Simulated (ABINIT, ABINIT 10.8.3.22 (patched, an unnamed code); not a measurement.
## Converging GW for SrCl2 (Fm-3m) in ABINIT

Wanted: a converged G0W0 gap of SrCl2 (Fm-3m), or an estimate of the limit.

Program: ABINIT 10.8.3.22 (patched build). Level of theory: PBE and many-body steps on it, plane waves. Results are calculated unless marked as measured.

### 1. Set-up

It takes space group Fm-3m (No. 225, cubic). Conventional cell: a = 6.977 Å, b = 6.977 Å, c = 6.977 Å, α = 90.00°, β = 90.00°, γ = 90.00°. Nearest to Sr lie 8 Cl at 3.02 Å. Nearest to Cl lie 4 Sr at 3.02 Å. Farther neighbours and most contacts between anions are not listed.

The cell and positions come from the Crystallography Open Database and are kept as given unless a step says otherwise.

### 2. Empty states on the mesh, 2×2×2 mesh, 163 bands

This step: ABINIT 10.8.3.22 (patched build); DFT, PBE, plane waves, norm-conserving pseudopotentials.

The sums over transitions need many empty states on a uniform mesh; this step solves for them.

run.abi reads:

```
acell 3*1.0 Angstrom
rprim 
  -0.000000000000 3.488350000000 3.488350000000
  3.488350000000 -0.000000000000 3.488350000000
  3.488350000000 3.488350000000 -0.000000000000
ntypat 2
znucl 38 17
natom 3
typat 1 2 2
xred 
  0.000000000000 0.000000000000 0.000000000000
  0.250000000000 0.250000000000 0.250000000000
  0.750000000000 0.750000000000 0.750000000000
pp_dirpath "pseudos"
pseudos "Sr.upf, Cl.upf"
ecut 28
ngkpt 2 2 2
nshiftk 1
shiftk 0 0 0
kptopt 1
chksymbreak 0
iscf -2
irdden 1
istwfk *1
nband 163
nbdbuf 14
tolwfr 1e-09
nstep 60
prtvol 0
indata_prefix "in"
outdata_prefix "out"
tmpdata_prefix "tmp"
```

Run with:

```
$ abinit run.abi > log
```

Numbers of over 12 decimals in the logs are rounded to 6 here.

Log:

```text
.Version 10.8.3.22 of ABINIT. v10.8.2 released Aug 2026.

 Symmetries : space group Fm -3 m (#225); Bravais cF (face-center cubic)
[... echo of the input left out ...]
== DATASET  1 ==================================================================
-   mpi_nproc: 1, omp_nthreads: -1 (-1 if OMP is not activated)

--- !DatasetInfo
iteration_state: {dtset: 1, }
dimensions: {natom: 3, nkpt: 3, mband: 163, nsppol: 1, nspinor: 1, nspden: 1, mpw: 4088, }
cutoff_energies: {ecut:  28.0, pawecutdg:  -1.0, }
[...]
2.64195    2.68519    2.68519    2.68519    2.77694    2.80786    2.81252    2.81252
   2.84292    2.84292    2.84292    2.91767    2.91780    2.91829    2.93530    2.93631
   2.93764    2.93837    2.94532
 prteigrs : prtvol=0 or 1, do not print more k-points.

== END DATASET(S) ==============================================================
================================================================================

 -outvars: echo values of variables after computation  --------
            nband         163
             nkpt           3
          spgroup         225
 [... the other variables as echoed above ...]

 Calculation completed.
```

Elapsed: 78 s, on 1 MPI rank of Arm Neoverse V1, shared host; peak memory 0.11 GiB.

Numbers from this step:

* gap: 5.343 eV
* k of the valence top: 0.5, 0.5, 0
* k of the conduction bottom: 0, 0, 0
* least direct gap: 5.512 eV
* k points computed: 3
* lowest point of the top converged band, above the valence top: 73.8969 eV

On this mesh the gap is 5.343 eV.

The density comes from a self-consistent run that is not shown.

### 3. Screening, 2×2×2 mesh, 29 bands, screening to 62.6 eV

The RPA dielectric matrix is built and inverted for each q.

This step: RPA screening on PBE, plane waves, norm-conserving pseudopotentials.

Changes to run.abi since step 2:

```diff
@@ -21,10 +21,11 @@
 chksymbreak 0
-iscf -2
-irdden 1
 istwfk *1
-nband 163
-nbdbuf 14
-tolwfr 1e-09
-nstep 60
-prtvol 0
+occopt 1
+irdwfk 1
+optdriver 3
+nband 29
+ecuteps 2.3
+inclvkb 2
+awtr 1
+symchi 1
 indata_prefix "in"
```

Run with:

```
$ abinit run.abi > log
```

Log:

```text
.Version 10.8.3.22 of ABINIT. v10.8.2 released Aug 2026.

 Symmetries : space group Fm -3 m (#225); Bravais cF (face-center cubic)
[... echo of the input left out ...]
== DATASET  1 ==================================================================
-   mpi_nproc: 1, omp_nthreads: -1 (-1 if OMP is not activated)

--- !DatasetInfo
iteration_state: {dtset: 1, }
dimensions: {natom: 3, nkpt: 3, mband: 29, nsppol: 1, nspinor: 1, nspden: 1, mpw: 4088, }
cutoff_energies: {ecut:  28.0, pawecutdg:  -1.0, }
electrons: {nelect:   2.40000000E+01, charge:   0.00000000E+00, occopt:   1.00000000E+00, tsmear:   1.00000000E-02, }

 SCREENING: Calculation of the susceptibility and dielectric matrices

 Based on a program developped by R.W. Godby, V. Olevano, G. Onida, and L. Reining.
 Incorporated in ABINIT by V. Olevano, G.-M. Rignanese, and M. Torrent.
.Using double precision arithmetic ; gwpc =  8

[... cell and pseudopotentials left out ...]
--------------------------------------------------------------------------------

 ==== K-mesh for the wavefunctions ====
 Number of points in the irreducible wedge :     3
[... list of points left out ...]
 Together with 48 symmetry operations and time-reversal symmetry
 yields     8 points in the full Brillouin Zone.

 ==== Q-mesh for the screening function ====
 Number of points in the irreducible wedge :     3
[... list of points left out ...]
 Together with 48 symmetry operations and time-reversal symmetry
 yields     8 points in the full Brillouin Zone.

 setmesh: FFT mesh size selected  =    30x   30x   30
          total number of points  =        27000

 vcoul_init : cutoff-mode = AUXILIARY_FUNCTION
 q-points for optical limit:   1
     1)      0.000010    0.000020    0.000030

- screening: taking advantage of time-reversal symmetry
- Maximum band index for partially occupied states nbvw = 12
- Remaining bands to be divided among processors   nbcw = 17
- Number of bands treated by each node ~17

 Number of electrons calculated from density =   24.0000; Expected =   24.0000
 average of density, n =  0.041891
 r_s =    1.7862
 omega_plasma =   19.7432 [eV]

 calculating chi0 at frequencies [eV] :
  1    0.000000E+00    0.000000E+00
  2    0.000000E+00    1.974321E+01

--------------------------------------------------------------------------------
  q-point number  1        q = ( 0.000000, 0.000000, 0.000000) [r.l.u.]
--------------------------------------------------------------------------------
[... chi0 elements left out ...]
 For q-point:  0.000010 0.000020 0.000030
  dielectric constant =   2.8431
  dielectric constant without local fields =   3.3224

  Average fulfillment of the sum rule on Im[epsilon] for q-point    1 :     31.53  [%]
[... wings left out ...]
  q-point number  2        q = ( 0.500000, 0.000000, 0.000000) [r.l.u.]
--------------------------------------------------------------------------------
[... chi0 elements left out ...]
  Average fulfillment of the sum rule on Im[epsilon] for q-point    2 :     48.17  [%]

 [... 1 further q-points ...]
```

Elapsed: 4.2 s, on 1 MPI rank; peak memory 0.16 GiB.

This step gave:

- ε∞ with local fields, on this mesh, along the program's q direction: 2.843
- the same without local fields: 3.322
- plasma frequency: 19.74 eV
- plane waves in the screening matrix: 113

Local fields lower ε∞ by 14 %. On a Γ-centred mesh this coarse the value itself is usually too large, while a short band sum pulls it down.

### 4. 29 bands, 62.6 eV

The self-energy is evaluated for the states that the input lists, and the levels follow from it, in one-shot runs by the linearised quasiparticle equation.

This step: G0W0 on PBE, plane waves, norm-conserving pseudopotentials.

Changes to run.abi since step 3:

```diff
@@ -24,8 +24,17 @@
 irdwfk 1
-optdriver 3
+optdriver 4
 nband 29
+gwcalctyp 0
+ecutsigx 28
+symsigma 1
+nkptgw 2
+kptgw 
+  0.5000000000 0.5000000000 0.0000000000
+  0.0000000000 0.0000000000 0.0000000000
+bdgw 
+  10 14
+  10 15
 ecuteps 2.3
-inclvkb 2
-awtr 1
-symchi 1
+irdscr 1
+ppmodel 1
 indata_prefix "in"
```

Run with:

```
$ abinit run.abi > log
```

Log:

```text
.Version 10.8.3.22 of ABINIT. v10.8.2 released Aug 2026.

 Symmetries : space group Fm -3 m (#225); Bravais cF (face-center cubic)
[... echo of the input left out ...]
== DATASET  1 ==================================================================
-   mpi_nproc: 1, omp_nthreads: -1 (-1 if OMP is not activated)

--- !DatasetInfo
iteration_state: {dtset: 1, }
dimensions: {natom: 3, nkpt: 3, mband: 29, nsppol: 1, nspinor: 1, nspden: 1, mpw: 4088, }
cutoff_energies: {ecut:  28.0, pawecutdg:  -1.0, }
electrons: {nelect:   2.40000000E+01, charge:   0.00000000E+00, occopt:   1.00000000E+00, tsmear:   1.00000000E-02, }

 SIGMA: Calculation of the GW corrections

 Based on a program developped by R.W. Godby, V. Olevano, G. Onida, and L. Reining.
 Incorporated in ABINIT by V. Olevano, G.-M. Rignanese, and M. Torrent.
.Using double precision arithmetic ; gwpc =  8

[... cell and pseudopotentials left out ...]
--------------------------------------------------------------------------------

 ==== K-mesh for the wavefunctions ====
 Number of points in the irreducible wedge :     3
[... list of points left out ...]
 Together with 48 symmetry operations and time-reversal symmetry
 yields     8 points in the full Brillouin Zone.

 ==== Q-mesh for screening function ====
 Number of points in the irreducible wedge :     3
[... list of points left out ...]
 Together with 48 symmetry operations and time-reversal symmetry
 yields     8 points in the full Brillouin Zone.

 vcoul_init : cutoff-mode = AUXILIARY_FUNCTION
 q-points for optical limit:   1
     1)      0.000010    0.000020    0.000030
 setmesh: FFT mesh size selected  =    45x   45x   45
          total number of points  =        91125

 Number of electrons calculated from density =   24.0000; Expected =   24.0000
 average of density, n =  0.041891
 r_s =    1.7862
 omega_plasma =   19.7432 [eV]

 === KS Band Gaps ===
  >>>> For spin  1
   Minimum direct gap =   5.5119 [eV], located at k-point      :   0.5000  0.5000  0.0000
   Fundamental gap    =   5.3429 [eV], Top of valence bands at :   0.5000  0.5000  0.0000
                                       Bottom of conduction at :   0.0000  0.0000  0.0000
 SIGMA fundamental parameters:
 PLASMON POLE MODEL  1
 number of plane-waves for SigmaX                 4015
 number of plane-waves for SigmaC and W            113
 number of plane-waves for wavefunctions          4015
 number of bands                                    29
 number of independent spin polarizations            1
 number of spinorial components                      1
 number of k-points in IBZ                           3
 number of q-points in IBZ                           3
 number of symmetry operations                      48
 number of k-points in BZ                            8
 number of q-points in BZ                            8
 number of frequencies for dSigma/dE                 9
 frequency step for dSigma/dE [eV]                0.25
 number of omega for Sigma on real axis              0
 max omega for Sigma on real axis  [eV]           0.00
 zcut for avoiding poles [eV]                     0.10

 EPSILON^-1 parameters (SCR file):
 dimension of the eps^-1 matrix on file            113
 dimension of the eps^-1 matrix used               113
 number of plane-waves for wavefunctions          4015
 number of bands                                    29
 number of q-points in IBZ                           3
 number of frequencies                               2
 number of real frequencies                          1
 number of imag frequencies                          1

 matrix elements of self-energy operator (all in [eV])

 Perturbative Calculation

--- !SelfEnergy_ee
iteration_state: {dtset: 1, }
kpoint     : [   0.500,    0.500,    0.000, ]
spin       : 1
KS_gap     :    5.512
QP_gap     :    7.950
Delta_QP_KS:    2.438
data: !SigmaeeData |
     Band     E0 <VxcDFT>   SigX SigC(E0)      Z dSigC/dE  Sig(E)    E-E0       E
       10   1.271 -14.390 -18.136   3.071   0.823  -0.215 -14.946  -0.556   0.716
       11   1.271 -14.390 -18.136   3.071   0.823  -0.215 -14.946  -0.556   0.716
       12   1.668 -14.805 -18.519   3.109   0.824  -0.214 -15.303  -0.498   1.169
       13   7.179  -8.452  -4.054  -2.184   0.876  -0.142  -6.513   1.940   9.119
       14   8.722 -11.003  -5.545  -2.217   0.871  -0.147  -8.179   2.825  11.546

--- !SelfEnergy_ee
iteration_state: {dtset: 1, }
kpoint     : [   0.000,    0.000,    0.000, ]
spin       : 1
KS_gap     :    5.677
QP_gap     :    7.729
Delta_QP_KS:    2.052
data: !SigmaeeData |
     Band     E0 <VxcDFT>   SigX SigC(E0)      Z dSigC/dE  Sig(E)    E-E0       E
       10   1.333 -14.472 -18.305   3.110   0.823  -0.215 -15.067  -0.594   0.739
       11   1.333 -14.472 -18.305   3.110   0.823  -0.215 -15.067  -0.594   0.739
       12   1.333 -14.472 -18.305   3.110   0.823  -0.215 -15.067  -0.594   0.739
       13   7.010  -7.720  -3.616  -2.440   0.876  -0.142  -6.263   1.457   8.468
       14   7.776  -9.730  -4.691  -2.187   0.874  -0.144  -7.237   2.493  10.268
       15   7.776  -9.730  -4.691  -2.187   0.874  -0.144  -7.237   2.493  10.268

== END DATASET(S) ==============================================================
================================================================================

 -outvars: echo values of variables after computation  --------
           etotal      0.0000000000E+00
            nband          29
             nkpt           3
          spgroup         225
 [... the other variables as echoed above ...]

 Calculation completed.
```

It took 4.2 s on 1 MPI rank; peak memory 0.18 GiB.

Numbers from this step:

- G0W0 gap on the points computed: 7.299 eV
- starting gap on the mesh: 5.343 eV
- k of the valence top: 0.5, 0.5, 0
- k of the conduction bottom: 0, 0, 0
- Z at the valence top: 0.824
- Z at the conduction bottom: 0.876
- least direct G0W0 gap on the computed points: 7.729 eV

The gap on the mesh goes from 5.34 eV to 7.30 eV, a correction of +1.96 eV.

### 5. Screening, 2×2×2 mesh, 68 bands, screening to 114.3 eV

This step: RPA screening on PBE, plane waves, norm-conserving pseudopotentials.

Changes to run.abi since step 4:

```diff
@@ -24,17 +24,8 @@
 irdwfk 1
-optdriver 4
-nband 29
-gwcalctyp 0
-ecutsigx 28
-symsigma 1
-nkptgw 2
-kptgw 
-  0.5000000000 0.5000000000 0.0000000000
-  0.0000000000 0.0000000000 0.0000000000
-bdgw 
-  10 14
-  10 15
-ecuteps 2.3
-irdscr 1
-ppmodel 1
+optdriver 3
+nband 68
+ecuteps 4.2
+inclvkb 2
+awtr 1
+symchi 1
 indata_prefix "in"
```

Run with:

```
$ abinit run.abi > log
```

Log:

```text
.Version 10.8.3.22 of ABINIT. v10.8.2 released Aug 2026.

 Symmetries : space group Fm -3 m (#225); Bravais cF (face-center cubic)
[... echo of the input left out ...]
== DATASET  1 ==================================================================
-   mpi_nproc: 1, omp_nthreads: -1 (-1 if OMP is not activated)

--- !DatasetInfo
iteration_state: {dtset: 1, }
dimensions: {natom: 3, nkpt: 3, mband: 68, nsppol: 1, nspinor: 1, nspden: 1, mpw: 4088, }
cutoff_energies: {ecut:  28.0, pawecutdg:  -1.0, }
electrons: {nelect:   2.40000000E+01, charge:   0.00000000E+00, occopt:   1.00000000E+00, tsmear:   1.00000000E-02, }

 SCREENING: Calculation of the susceptibility and dielectric matrices

 Based on a program developped by R.W. Godby, V. Olevano, G. Onida, and L. Reining.
 Incorporated in ABINIT by V. Olevano, G.-M. Rignanese, and M. Torrent.
.Using double precision arithmetic ; gwpc =  8

[... cell and pseudopotentials left out ...]
--------------------------------------------------------------------------------

 ==== K-mesh for the wavefunctions ====
 Number of points in the irreducible wedge :     3
[... list of points left out ...]
 Together with 48 symmetry operations and time-reversal symmetry
 yields     8 points in the full Brillouin Zone.

 ==== Q-mesh for the screening function ====
 Number of points in the irreducible wedge :     3
[... list of points left out ...]
 Together with 48 symmetry operations and time-reversal symmetry
 yields     8 points in the full Brillouin Zone.

 setmesh: FFT mesh size selected  =    32x   32x   32
          total number of points  =        32768

 vcoul_init : cutoff-mode = AUXILIARY_FUNCTION
 q-points for optical limit:   1
     1)      0.000010    0.000020    0.000030

- screening: taking advantage of time-reversal symmetry
- Maximum band index for partially occupied states nbvw = 12
- Remaining bands to be divided among processors   nbcw = 56
- Number of bands treated by each node ~56

 Number of electrons calculated from density =   24.0000; Expected =   24.0000
 average of density, n =  0.041891
 r_s =    1.7862
 omega_plasma =   19.7432 [eV]

 calculating chi0 at frequencies [eV] :
  1    0.000000E+00    0.000000E+00
  2    0.000000E+00    1.974321E+01

--------------------------------------------------------------------------------
  q-point number  1        q = ( 0.000000, 0.000000, 0.000000) [r.l.u.]
--------------------------------------------------------------------------------
[... chi0 elements left out ...]
 For q-point:  0.000010 0.000020 0.000030
  dielectric constant =   2.8636
  dielectric constant without local fields =   3.3705

  Average fulfillment of the sum rule on Im[epsilon] for q-point    1 :     60.57  [%]
[... wings left out ...]
  q-point number  2        q = ( 0.500000, 0.000000, 0.000000) [r.l.u.]
--------------------------------------------------------------------------------
[... chi0 elements left out ...]
  Average fulfillment of the sum rule on Im[epsilon] for q-point    2 :     69.26  [%]

 [... 1 further q-points ...]
```

It took 10 s on 1 MPI rank; peak memory 0.2 GiB.

Numbers from this step:

```yaml
eps_infinity_with_local_fields_on_this_mesh_along_the_program_s_q_direction: 2.864
the_same_without_local_fields: 3.370
plasma_frequency: 19.74 eV
plane_waves_in_the_screening_matrix: 259
```

(Part 1 of 2 ends here.)

[Paths, hosts, dates, memory and timing lines, banners, echoed tables and standing remarks are left out of the program output.]

[Logs are printed without paths, hosts, clocks, repeated set-up lines and the standing remarks that a program may print on its own settings, such as how far it seeks lower states.]

[Runs of the session that timed out or met a known fault of the program may be left out.]

[Hosts, paths, dates, database ids (printed as entryN), source tags and the programs' standing remarks are cut or masked in the printed files.]

[G0W0 gaps are taken among the corrected bands and points alone; a level outside them can change the order at an edge.]

[Where the unnamed code stands beside ABINIT at settings called matched, ABINIT's density can come from a denser mesh and the files from another edition; pairs whose starting gaps differed by over 0.03 eV were left out, so agreement reads better than it is.]
